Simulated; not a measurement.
## The substitutional impurity I_C in SiC (F-43m) at charge −1

Wanted: the geometry of I_C at charge −1 in SiC (F-43m), and the states that it brings. We take a cell of 54 host atoms with 1 C taken out and 1 I put in.

Main program and level: unnamed code; plane-wave PAW DFT, r2SCAN; relaxation and single points of a defect supercell at fixed charge in a uniform background.

### 1. Set-up

The cell holds 54 atoms: 27 Si, 26 C and 1 I. Cell: a = 9.242 Å, b = 9.242 Å, c = 9.242 Å, α = 60.0°, β = 60.0°, γ = 60.0°. It derives from SiC (space group F-43m). Nearest the centre at fractional (0.417, 0.417, 0.417): I28 at 0.00 Å, Si29 at 1.89 Å, Si33 at 1.89 Å, Si45 at 1.89 Å, Si27 at 1.89 Å, C46 at 3.08 Å, C34 at 3.08 Å, C16 at 3.08 Å. The cell carries charge −1.

The host's dielectric constants go in as inputs: 7.06 for the electrons alone, 10.43 with the ions, computed on the host (DFPT, PBEsol, on the r2SCAN cell), and a cell off the functional's own equilibrium shifts the ionic part.

The cell's shortest repeat is 9.2 Å.

Spin is on, and the cell's moment is fixed at 2 μB.

### 2. Geometry, r2SCAN

Random displacements of about 0.05 Å break the site symmetry at the start, so that the relaxation can reach a distorted minimum if there is one. Forces are taken on a 2×2×2 shifted mesh. The cell holds 1 electron more than the neutral one, with a uniform background that keeps it neutral on the whole. The moment is locked at 2 μB to get this spin state; other moments, where tried, are runs of their own.

File qm1_M2.relax/input.yaml:

```yaml
crystal:
  lattice:
    - [0.0, 6.53488873, 6.53488873]
    - [6.53488873, 0.0, 6.53488873]
    - [6.53488873, 6.53488873, 0.0]
  atoms:
    - { symbol: Si, position: [0.0, 0.0, 0.0] }
    - { symbol: C, position: [0.08333333, 0.08333333, 0.08333333] }
    - { symbol: Si, position: [0.0, 0.0, 0.33333333] }
    - { symbol: C, position: [0.08333333, 0.08333333, 0.41666667] }
    - { symbol: Si, position: [0.0, 0.0, 0.66666667] }
    - { symbol: C, position: [0.08333333, 0.08333333, 0.75] }
    - { symbol: Si, position: [0.0, 0.33333333, 0.0] }
    - { symbol: C, position: [0.08333333, 0.41666667, 0.08333333] }
    - { symbol: Si, position: [0.0, 0.33333333, 0.33333333] }
    - { symbol: C, position: [0.08333333, 0.41666667, 0.41666667] }
    - { symbol: Si, position: [0.0, 0.33333333, 0.66666667] }
    - { symbol: C, position: [0.08333333, 0.41666667, 0.75] }
    - { symbol: Si, position: [0.0, 0.66666667, 0.0] }
    - { symbol: C, position: [0.08333333, 0.75, 0.08333333] }
    - { symbol: Si, position: [0.0, 0.66666667, 0.33333333] }
    - { symbol: C, position: [0.08333333, 0.75, 0.41666667] }
    - { symbol: Si, position: [0.0, 0.66666667, 0.66666667] }
    - { symbol: C, position: [0.08333333, 0.75, 0.75] }
    - { symbol: Si, position: [0.33333333, 0.0, 0.0] }
    - { symbol: C, position: [0.41666667, 0.08333333, 0.08333333] }
    - { symbol: Si, position: [0.33333333, 0.0, 0.33333333] }
    - { symbol: C, position: [0.41666667, 0.08333333, 0.41666667] }
    - { symbol: Si, position: [0.33333333, 0.0, 0.66666667] }
    - { symbol: C, position: [0.41666667, 0.08333333, 0.75] }
    - { symbol: Si, position: [0.33333333, 0.33333333, 0.0] }
    - { symbol: C, position: [0.41666667, 0.41666667, 0.08333333] }
    - { symbol: Si, position: [0.33333333, 0.33333333, 0.33333333] }
    - { symbol: I, position: [0.41666667, 0.41666667, 0.41666667] }
    - { symbol: Si, position: [0.33333333, 0.33333333, 0.66666667] }
    - { symbol: C, position: [0.41666667, 0.41666667, 0.75] }
    - { symbol: Si, position: [0.33333333, 0.66666667, 0.0] }
    - { symbol: C, position: [0.41666667, 0.75, 0.08333333] }
    - { symbol: Si, position: [0.33333333, 0.66666667, 0.33333333] }
    - { symbol: C, position: [0.41666667, 0.75, 0.41666667] }
    - { symbol: Si, position: [0.33333333, 0.66666667, 0.66666667] }
    - { symbol: C, position: [0.41666667, 0.75, 0.75] }
    - { symbol: Si, position: [0.66666667, 0.0, 0.0] }
    - { symbol: C, position: [0.75, 0.08333333, 0.08333333] }
    - { symbol: Si, position: [0.66666667, 0.0, 0.33333333] }
    - { symbol: C, position: [0.75, 0.08333333, 0.41666667] }
    - { symbol: Si, position: [0.66666667, 0.0, 0.66666667] }
    - { symbol: C, position: [0.75, 0.08333333, 0.75] }
    - { symbol: Si, position: [0.66666667, 0.33333333, 0.0] }
    - { symbol: C, position: [0.75, 0.41666667, 0.08333333] }
    - { symbol: Si, position: [0.66666667, 0.33333333, 0.33333333] }
    - { symbol: C, position: [0.75, 0.41666667, 0.41666667] }
    - { symbol: Si, position: [0.66666667, 0.33333333, 0.66666667] }
    - { symbol: C, position: [0.75, 0.41666667, 0.75] }
    - { symbol: Si, position: [0.66666667, 0.66666667, 0.0] }
    - { symbol: C, position: [0.75, 0.75, 0.08333333] }
    - { symbol: Si, position: [0.66666667, 0.66666667, 0.33333333] }
    - { symbol: C, position: [0.75, 0.75, 0.41666667] }
    - { symbol: Si, position: [0.66666667, 0.66666667, 0.66666667] }
    - { symbol: C, position: [0.75, 0.75, 0.75] }
  host:
    repeats: [3, 3, 3]
    atoms:
      - { symbol: Si, position: [0.0, 0.0, 0.0] }
      - { symbol: C, position: [0.25, 0.25, 0.25] }
total_charge: -1
basis:
  ecutwfc: 500
  xc_grid: 2
hamiltonian:
  xc: r2scan
  pseudopotentials: { kind: paw, paw: { folder: soft_1 } }
kpoints:
  mp_grid: { grid: [2, 2, 2], shift: [0.5, 0.5, 0.5] }
magnetization:
  spin_polarized: true
  initial_magnetization: 2
  spin_locking: { lock_magnetization: hard }
scf:
  occupations: { method: fixed }
  max_iter: 80
output:
  forces: true
  charged_corrections:
    epsilon: 7.06
    static_epsilon: 10.43
    defect_position: [0.416667, 0.416667, 0.416667]
relax:
  f_tol: 0.02
  max_steps: 80
  random_displacement: { amplitude: 0.05, seed: 899 }
checkpoint:
  write: "../qm1_M2.relax.run"
  compress: false
  write_wavefunctions: true
  write_every: 100000
```

The run is started by

```console
> dft run input.yaml --threads 4 --pin off --max-ram 7536MiB --backend cpu --events-out ev --progress --plain --runs-dir out
```

Numbers of over 12 decimals in the logs are rounded to 6 here.

What it wrote:

```text
[... repeated set-up lines and file paths are left out, and long positions are rounded to six places ...]
Warning: This run holds its total moment fixed (magnetization.spin_locking.lock_magnetization: hard) and mixes its density by anderson or broyden (scf.mixing.algorithm, typed or taken by auto). [...]
Engine: dft, aarch64-unknown-linux-gnu
Pseudopotentials: kind: paw
Pseudopotential: Si, paw, valence charge 4, recommended cutoff 500 eV (meta_gga), soft_1/Si.paw
Pseudopotential: C, paw, valence charge 4, recommended cutoff 500 eV (meta_gga), soft_1/C.paw
Pseudopotential: I, paw, valence charge 17, recommended cutoff 500 eV (meta_gga), soft_1/I.paw
Functional definition: r2SCAN
  parameter k0 = 0.174
  parameter k1 = 0.065
  parameter a1 = 4.9479
  exchange = r2scan_x(k0 = k0, k1 = k1, a1 = a1)
  correlation = r2scan_c
Crystal: 54 atoms, lattice volume = 558.142 Å³
Basis set: ecut = 500 eV, 14163 PW (Γ), exchange–correlation on 144×144×144 points (8 copies of the dense FFT grid, shifted against one another)
Bands: 170, of which v1, the nominal top of the filled ones, is band 115 counted from 1 (114 counted from 0)
Symmetry: 1 space group operations
k-points: 4 of 8 (time reversal used)
Non-local potential: Si, projectors of the file, l = 0: 2, l = 1: 2, l = 2: 1
Non-local potential: C, projectors of the file, l = 0: 2, l = 1: 2, l = 2: 1
Non-local potential: I, projectors of the file, l = 0: 2, l = 1: 2, l = 2: 2, l = 3: 1
PAW form: soft (Blöchl's): semilocal exchange-correlation on the pseudo side does not see the compensation charge
PAW frozen core: Si, regenerated for the run's functional (the file was generated under x = pbe(κ = 0.804, μ = 0.219515), c = pbe(β = 0.066725))
PAW frozen core: C, regenerated for the run's functional (the file was generated under x = pbe(κ = 0.804, μ = 0.219515), c = pbe(β = 0.066725))
PAW frozen core: I, regenerated for the run's functional (the file was generated under x = pbe(κ = 0.804, μ = 0.219515), c = pbe(β = 0.066725))
PAW one-centre angular grid: Si, 302 points (default); XC on 160 Gauss nodes
PAW one-centre angular grid: C, 302 points (default); XC on 219 of its mesh's 2255 points in the sphere
PAW one-centre angular grid: I, 590 points (default); XC on 160 Gauss nodes
Initial density: superposition of atomic densities (chi_scale 0.1, normalization cell, long waves kept (reshape's long-wave potential 0.15 eV rms))
Starting moments: Σ|m| = 2 μB on 54 of 54 sites
Initial wavefunctions: pseudopotential atomic-orbital guess
Functional: x = r2scan, c = r2scan; τ floored in thin density (d = 2e-4 eV/Å³)
SCF iter   1: F=—  HF=-31341.346332 eV  |F-HF|=—  |Δ(HF+E_count)|=         —  Δρ=7.31e-2 (↑7.12e-2 ↓7.31e-2)  dr2=1.75e2  dr2_τ=3.76e0  dr2_m=1.32e-2  M=2.000 μB ∫|m|=2.000 μB  β_m=1.20  ethr=3.10e-3  ⟨swp⟩=5.8  Hψ=4730  notcnv=0  defer=404
preconditioner: auto → Resta (q_TF=auto, 2.354 Å⁻¹)  ε∞=3.9  [insulator: Δε(μ)=0.070 eV  Ē_g=13.743 eV  n_scr=112 (ndim 8)  ℏωp=23.3 eV  f_vac=0.000  ε∞_Penn≈3.9]
spin=Collinear: Resta preconditioning applied to the charge; magnetization (m = ρ↑ − ρ↓) channel mixes plain (no charge-response kernel on spin).
SCF iter   2: F=—  HF=-31308.571025 eV  |F-HF|=—  |Δ(HF+E_count)|=    3.28e1  Δρ=4.23e-2 (↑4.21e-2 ↓4.23e-2)  dr2=5.55e1  dr2_τ=1.93e-1  dr2_m=7.76e-3  M=2.000 μB ∫|m|=2.014 μB  β_m=1.20  ethr=3.10e-3  ⟨swp⟩=5.0  Hψ=2451  notcnv=0  defer=418  κ⁻¹=1.0e0(r=1)
SCF iter   3: F=—  HF=-31297.923636 eV  |F-HF|=—  |Δ(HF+E_count)|=    1.06e1  Δρ=1.64e-2 (↑1.64e-2 ↓1.60e-2)  dr2=4.47e0  dr2_τ=1.89e-2  dr2_m=6.46e-3  M=2.000 μB ∫|m|=2.039 μB  β_m=1.20  ethr=3.10e-3  ⟨swp⟩=6.0  Hψ=3100  notcnv=0  defer=410  κ⁻¹=4.9e-2(r=2)
SCF iter   4: F=—  HF=-31298.173804 eV  |F-HF|=—  |Δ(HF+E_count)|=   2.50e-1  Δρ=1.15e-2 (↑1.15e-2 ↓1.15e-2)  dr2=2.02e0  dr2_τ=8.11e-3  dr2_m=2.21e-4  M=2.000 μB ∫|m|=2.028 μB  β_m=1.20  ethr=1.94e-3  ⟨swp⟩=2.6  Hψ=1449  notcnv=0  defer=422  κ⁻¹=6.1e-3(r=3)
SCF iter   5: F=—  HF=-31298.489896 eV  |F-HF|=—  |Δ(HF+E_count)|=   3.16e-1  Δρ=3.07e-3 (↑3.07e-3 ↓2.99e-3)  dr2=2.24e-1  dr2_τ=9.78e-4  dr2_m=2.12e-3  M=2.000 μB ∫|m|=2.032 μB  β_m=1.20  ethr=8.78e-4  ⟨swp⟩=4.4  Hψ=1938  notcnv=0  defer=424  κ⁻¹=1.9e-4(r=4)
SCF iter   6: F=—  HF=-31298.502121 eV  |F-HF|=—  |Δ(HF+E_count)|=   1.22e-2  Δρ=1.80e-3 (↑1.80e-3 ↓1.72e-3)  dr2=5.16e-2  dr2_τ=3.96e-4  dr2_m=1.04e-3  M=2.000 μB ∫|m|=2.033 μB  β_m=1.20  ethr=9.74e-5  ⟨swp⟩=5.0  Hψ=2282  notcnv=0  defer=424  κ⁻¹=1.2e-4(r=5)
SCF iter   7: F=—  HF=-31298.506798 eV  |F-HF|=—  |Δ(HF+E_count)|=   4.68e-3  Δρ=5.08e-4 (↑5.08e-4 ↓5.06e-4)  dr2=3.64e-3  dr2_τ=2.98e-5  dr2_m=7.76e-5  M=2.000 μB ∫|m|=2.029 μB  β_m=1.20  ethr=2.24e-5  ⟨swp⟩=4.0  Hψ=2010  notcnv=0  defer=424  κ⁻¹=2.7e-5(r=6)
SCF iter   8: F=—  HF=-31298.507644 eV  |F-HF|=—  |Δ(HF+E_count)|=   8.45e-4  Δρ=3.27e-4 (↑3.27e-4 ↓3.18e-4)  dr2=1.55e-3  dr2_τ=8.07e-6  dr2_m=1.33e-5  M=2.000 μB ∫|m|=2.028 μB  β_m=1.20  ethr=1.58e-6  ⟨swp⟩=3.1  Hψ=2172  notcnv=0  defer=424  κ⁻¹=5.2e-6(r=7)
SCF iter   9: F=—  HF=-31298.508037 eV  |F-HF|=—  |Δ(HF+E_count)|=   3.93e-4  Δρ=9.70e-5 (↑8.55e-5 ↓9.70e-5)  dr2=1.11e-4  dr2_τ=7.37e-7  dr2_m=8.52e-6  M=2.000 μB ∫|m|=2.029 μB  β_m=1.20  ethr=6.72e-7  ⟨swp⟩=3.0  Hψ=1881  notcnv=0  defer=424  κ⁻¹=7.1e-7(r=8)
SCF iter  10: F=—  HF=-31298.508143 eV  |F-HF|=—  |Δ(HF+E_count)|=   1.06e-4  Δρ=3.62e-5 (↑3.62e-5 ↓3.52e-5)  dr2=2.48e-5  dr2_τ=1.27e-7  dr2_m=8.90e-7  M=2.000 μB ∫|m|=2.029 μB  β_m=1.20  ethr=4.82e-8  ⟨swp⟩=3.1  Hψ=1866  notcnv=0  defer=424  κ⁻¹=3.5e-7(r=8)
SCF iter  11: F=—  HF=-31298.508149 eV  |F-HF|=—  |Δ(HF+E_count)|=   6.34e-6  Δρ=1.85e-5 (↑1.84e-5 ↓1.85e-5)  dr2=6.22e-6  dr2_τ=2.38e-8  dr2_m=5.45e-8  M=2.000 μB ∫|m|=2.029 μB  β_m=1.20  ethr=4.35e-9  ⟨swp⟩=6.2  Hψ=4741  notcnv=0  κ⁻¹=1.5e-6(r=8)
SCF iter  12: F=—  HF=-31298.508150 eV  |F-HF|=—  |Δ(HF+E_count)|=   6.92e-7  Δρ=7.74e-6 (↑7.34e-6 ↓7.74e-6)  dr2=9.59e-7  dr2_τ=4.78e-9  dr2_m=3.50e-8  M=2.000 μB ∫|m|=2.029 μB  β_m=1.20  ethr=2.71e-9  ⟨swp⟩=4.8  Hψ=4082  notcnv=0  κ⁻¹=2.8e-7(r=8)
SCF iter  13: F=-31298.508150 eV  HF=-31298.508150 eV  |F-HF|=3.12e-8  |Δ(HF+E_count)|=   2.86e-7  Δρ=3.98e-6 (↑3.80e-6 ↓3.98e-6)  dr2=2.79e-7  dr2_τ=1.20e-9  dr2_m=4.69e-9  M=2.000 μB ∫|m|=2.029 μB  ethr=4.17e-10  ⟨swp⟩=4.2  Hψ=3209  notcnv=0
SCF 1 converged in 13 iterations: F = -31298.508150 eV  dr2 = 2.79e-7
  greatest PAW one-centre occupation: 1.000 electrons in one spin orbital (limit 2), on the I atom at site 27 (counted from 0), in its partial waves of l = 2
[...]
SCF iter   2: F=—  HF=-31319.458487 eV  |F-HF|=—  |Δ(HF+E_count)|=   2.20e-5  Δρ=6.47e-5 (↑6.47e-5 ↓6.40e-5)  dr2=1.59e-4  dr2_τ=9.37e-8  dr2_m=6.95e-8  M=2.000 μB ∫|m|=2.098 μB  β_m=1.20  ethr=1.59e-7  ⟨swp⟩=2.0  Hψ=1644  notcnv=0  defer=423  κ⁻¹=1.0e0(r=1)
SCF iter   3: F=—  HF=-31319.458458 eV  |F-HF|=—  |Δ(HF+E_count)|=   2.86e-5  Δρ=2.76e-5 (↑2.70e-5 ↓2.76e-5)  dr2=2.05e-5  dr2_τ=2.98e-8  dr2_m=2.29e-8  M=2.000 μB ∫|m|=2.098 μB  β_m=1.20  ethr=6.93e-8  ⟨swp⟩=2.0  Hψ=1473  notcnv=0  defer=409  κ⁻¹=1.7e-1(r=2)
SCF iter   4: F=—  HF=-31319.458224 eV  |F-HF|=—  |Δ(HF+E_count)|=   2.34e-4  Δρ=1.16e-5 (↑1.11e-5 ↓1.16e-5)  dr2=2.64e-6  dr2_τ=7.37e-9  dr2_m=8.56e-9  M=2.000 μB ∫|m|=2.098 μB  β_m=1.20  ethr=8.91e-9  ⟨swp⟩=2.0  Hψ=1628  notcnv=0  defer=397  κ⁻¹=4.1e-3(r=3)
SCF iter   5: F=—  HF=-31319.458225 eV  |F-HF|=—  |Δ(HF+E_count)|=   6.27e-7  Δρ=4.39e-6 (↑4.39e-6 ↓4.23e-6)  dr2=2.99e-7  dr2_τ=1.31e-9  dr2_m=4.82e-9  M=2.000 μB ∫|m|=2.098 μB  β_m=1.20  ethr=1.15e-9  ⟨swp⟩=2.1  Hψ=1881  notcnv=0  defer=397  κ⁻¹=4.2e-4(r=4)
SCF iter   6: F=—  HF=-31319.458225 eV  |F-HF|=—  |Δ(HF+E_count)|=   1.37e-7  Δρ=1.91e-6 (↑1.91e-6 ↓1.90e-6)  dr2=6.65e-8  dr2_τ=2.65e-10  dr2_m=1.00e-9  M=2.000 μB ∫|m|=2.098 μB  β_m=1.20  ethr=4.35e-11  ⟨swp⟩=4.4  Hψ=3899  notcnv=0  κ⁻¹=2.1e-4(r=5)
SCF iter   7: F=—  HF=-31319.458225 eV  |F-HF|=—  |Δ(HF+E_count)|=   1.86e-8  Δρ=7.52e-7 (↑7.02e-7 ↓7.52e-7)  dr2=8.51e-9  dr2_τ=4.58e-11  dr2_m=4.14e-10  M=2.000 μB ∫|m|=2.098 μB  β_m=1.20  ethr=2.89e-11  ⟨swp⟩=4.0  Hψ=3208  notcnv=0  κ⁻¹=3.6e-5(r=6)
SCF iter   8: F=-31319.458225 eV  HF=-31319.458225 eV  |F-HF|=4.18e-10  |Δ(HF+E_count)|=   7.05e-9  Δρ=3.35e-7 (↑3.23e-7 ↓3.35e-7)  dr2=2.12e-9  dr2_τ=9.72e-12  dr2_m=2.64e-11  M=2.000 μB ∫|m|=2.098 μB  ethr=3.70e-12  ⟨swp⟩=4.0  Hψ=3009  notcnv=0
SCF 7 converged in 8 iterations: F = -31319.458225 eV  dr2 = 2.12e-9
relax step   7: F+E_penalty+E_count = -31319.45822515 eV  Δ(F+E_penalty+E_count) = -5.195e-4 eV  max|allowed force component| = 5.219e-3 eV/Å  Δτ_max = 0.0024 Å  (8 SCF iters, accepted)
NSCF: frozen V_eff on 4 k-points
the band table was solved once a step of the walk had ended and its energy, with any forces and stress, was formed, with the checks that follow a solve (8200 applications of the Hamiltonian). They found nothing against the state; [...]
iter 1 solved again at ethr=1.00e-12 eV; its pass at ethr=3.10e-3 eV (dr2=2.12e-9 eV) is discarded
SCF iter   1: F=—  HF=-31319.458225 eV  |F-HF|=—  |Δ(HF+E_count)|=         —  Δρ=3.34e-7 (↑3.23e-7 ↓3.34e-7)  dr2=2.11e-9  dr2_τ=9.69e-12  dr2_m=2.63e-11  M=2.000 μB ∫|m|=2.098 μB  β_m=1.20  ethr=1.00e-12  ⟨swp⟩=2.0  Hψ=4651  notcnv=0
SCF iter   2: F=-31319.458225 eV  HF=-31319.458225 eV  |F-HF|=3.78e-10  |Δ(HF+E_count)|=  4.11e-10  Δρ=2.43e-7 (↑2.42e-7 ↓2.43e-7)  dr2=1.13e-9  dr2_τ=4.17e-12  dr2_m=3.09e-12  M=2.000 μB ∫|m|=2.098 μB  ethr=1.00e-12  ⟨swp⟩=2.0  Hψ=2272  notcnv=0
SCF 8 converged in 2 iterations: F = -31319.458225 eV  dr2 = 1.13e-9
NSCF: frozen V_eff on 4 k-points
the band table was solved once a step of the walk had ended and its energy, with any forces and stress, was formed, with the checks that follow a solve (5111 applications of the Hamiltonian). They found nothing against the state; [...]
SCF converged after 2 iterations
Stability not checked: this state was not tested for a lower state beside it, because the mixer in use, unlike msr1, does not test its closes by its own steps (another_mixer; see scf.mixing.algorithm and scf.lower_state_search)
Magnetization: 2.0000 μB (116.0000 up, 114.0000 down)
Absolute magnetization: 2.1014 μB (∫|ρ↑−ρ↓|, with the PAW one-centre terms)
Spin contamination: 0.0374 ħ² per cell (⟨S²⟩ above its minimum at these occupations)
Per-site moments (μB) at R_I (Å): [(0.00285162, 0.766173), (0.014010, 0.766173), (0.013075, 0.775498), [... 51 left out ...]
Free energy (F): -31319.458225 eV
Harris-Foulkes:  -31319.458225 eV  (|F-HF|=3.78e-10)
Internal energy: -31319.458225 eV  (E = F + TS)
E sigma→0 (E₀):  -31319.458225 eV
Fermi energy:    12.288708 (↑ 12.288708, ↓ 11.969796) eV
--- Per-component energies (eV) ---
  E_band       = 455.831407
  E_kinetic    = 3744.199782
  E_local      = -4578.297670  (includes V_loc(G=0)·N_el)
  E_nonlocal   = 1291.402199
  E_hartree    = 1854.300380
  E_xc         = -2818.515247
  E_vxc        = -3273.034630  (∫ρ·V_xc dr)
  E_paw        = -21445.550599  (= ΣΔE_a)
  E_vpaw       = -590.963337  (= ΣTr[D̂ρ^β])
  E_aug_tail   = -0.000179  (compensation charges beyond the density's cutoff)
  E_vtau       = 153.924132  (kinetic-family band-sum trace: ∫τ·v_τ [+ j·A + Jᵃ·Aᵃ] dr)
  E_ewald      = -9364.362168
  E_core_change = -2.634724  (= ΣΔE_core)
  E_smearing   = -0.000000  (= −TS)
  E_closure    = 0.000000  (closes the sum)
  E_deformation_potential = -18.683905  (in the stress; not in F)
  Σ components = -31319.458225   (vs F -31319.458225, Δ=0.00e0)
--- Forces (eV/Å), atoms counted from 1 ---
  atom   1  Si     0.00015003     0.00006242    -0.00007417
  atom   2  C     -0.00015915     0.00027686     0.00009300
  [... 9 atoms left out ...]
  atom  12  C     -0.00012175    -0.00075860     0.00070953
  [... 3 atoms left out ...]
  atom  16  C      0.00057124     0.00017822     0.00120438
  [... 10 atoms left out ...]
  atom  27  Si     0.00287191     0.00194670     0.00384005
  atom  28  I      0.00006718    -0.00294280     0.00147621
  atom  29  Si    -0.00502723    -0.00377520     0.00464231
  atom  30  C      0.00101606     0.00018458     0.00123269
  [... 2 atoms left out ...]
  atom  33  Si    -0.00133308     0.00087009    -0.00242860
  atom  34  C      0.00151137    -0.00078516     0.00166912
  [... 10 atoms left out ...]
  atom  45  Si     0.00446947    -0.00521426    -0.00475743
  atom  46  C     -0.00183470     0.00161251     0.00146148
  [... 8 atoms left out ...]
  max |Σ_I F_I| component: 5.18e-4 eV/Å
--- Charged-cell corrections in eV (Makov–Payne, q = -1.000 e, ε = 10.430) ---
  F (periodic)     = -31319.458225  (uncorrected; the corrections below are reported, never added to it)
  E_corr1          = +0.242156  (monopole, q²α_M/2εL)
  F Makov-Payne    = -31319.216069  (F + E_corr1; no measured alignment; for a localised charge, not one spread in a band: unchecked)
  no potential alignment in this run, which stands beside a crystal: run the host's input off dft write-host-input, and read the two finished runs by dft place-levels (neither reads a slab, a wire or a sheet, whose cell leaves a vacuum)
--- Band table (eV; the first three rows and the last of 8) ---
  k-point 0 ↑: bands = ["-36.7274", "-36.7271", "-36.7254", "-36.7108", [... 162 left out ...] "18.8576", "18.8577", "18.8874", "18.9655"]
  k-point 1 ↑: bands = ["-36.7274", "-36.7271", "-36.7254", "-36.7108", [... 162 left out ...] "18.6793", "18.6812", "18.7659", "18.8294"]
  [... further k-points left out ...]
--- Relaxed structure (7 steps of the walk, 7 accepted, 0 SCFs on fresh bases) ---
  F+E_penalty+E_count = -31319.45822515 eV   max|allowed force component| = 5.219e-3 eV/Å
  atoms:
    - { symbol: Si, position: [7.34158399302473e-5, 0.000456, -0.000723] }
    - { symbol: C, position: [0.082135, 0.082489, 0.081330] }
    [... 9 atoms left out ...]
    - { symbol: C, position: [0.076192, 0.419291, 0.752563] }
    [... 3 atoms left out ...]
    - { symbol: C, position: [0.076217, 0.753739, 0.418097] }
    [... 10 atoms left out ...]
    - { symbol: Si, position: [0.307414, 0.307822, 0.306623] }
    - { symbol: I, position: [0.416730, 0.416947, 0.415909] }
    - { symbol: Si, position: [0.308064, 0.308482, 0.742358] }
    - { symbol: C, position: [0.419005, 0.419389, 0.752606] }
    [... 2 atoms left out ...]
    - { symbol: Si, position: [0.308167, 0.743294, 0.307358] }
    - { symbol: C, position: [0.418997, 0.753789, 0.418197] }
    [... 10 atoms left out ...]
    - { symbol: Si, position: [0.743215, 0.308463, 0.307259] }
    - { symbol: C, position: [0.753398, 0.419404, 0.418216] }
    [... 8 atoms left out ...]
```

Elapsed: 8 min, on 4 threads of Arm Neoverse V1, shared host; peak memory 3.4 GiB.

[end of part 1 of 2]

[Logs are printed without paths, hosts, clocks, repeated set-up lines and the standing remarks that a program may print on its own settings, such as how far it seeks lower states.]

[Hosts, paths, dates, database ids (printed as entryN), source tags and the programs' standing remarks are cut or masked in the printed files.]

[A defect's name tells the site on which it was built; relaxed atoms can leave that site.]

[For some hosts the program warned that the k-mesh of the response run may be too coarse for force constants and the static dielectric constant; such warnings are not shown here.]
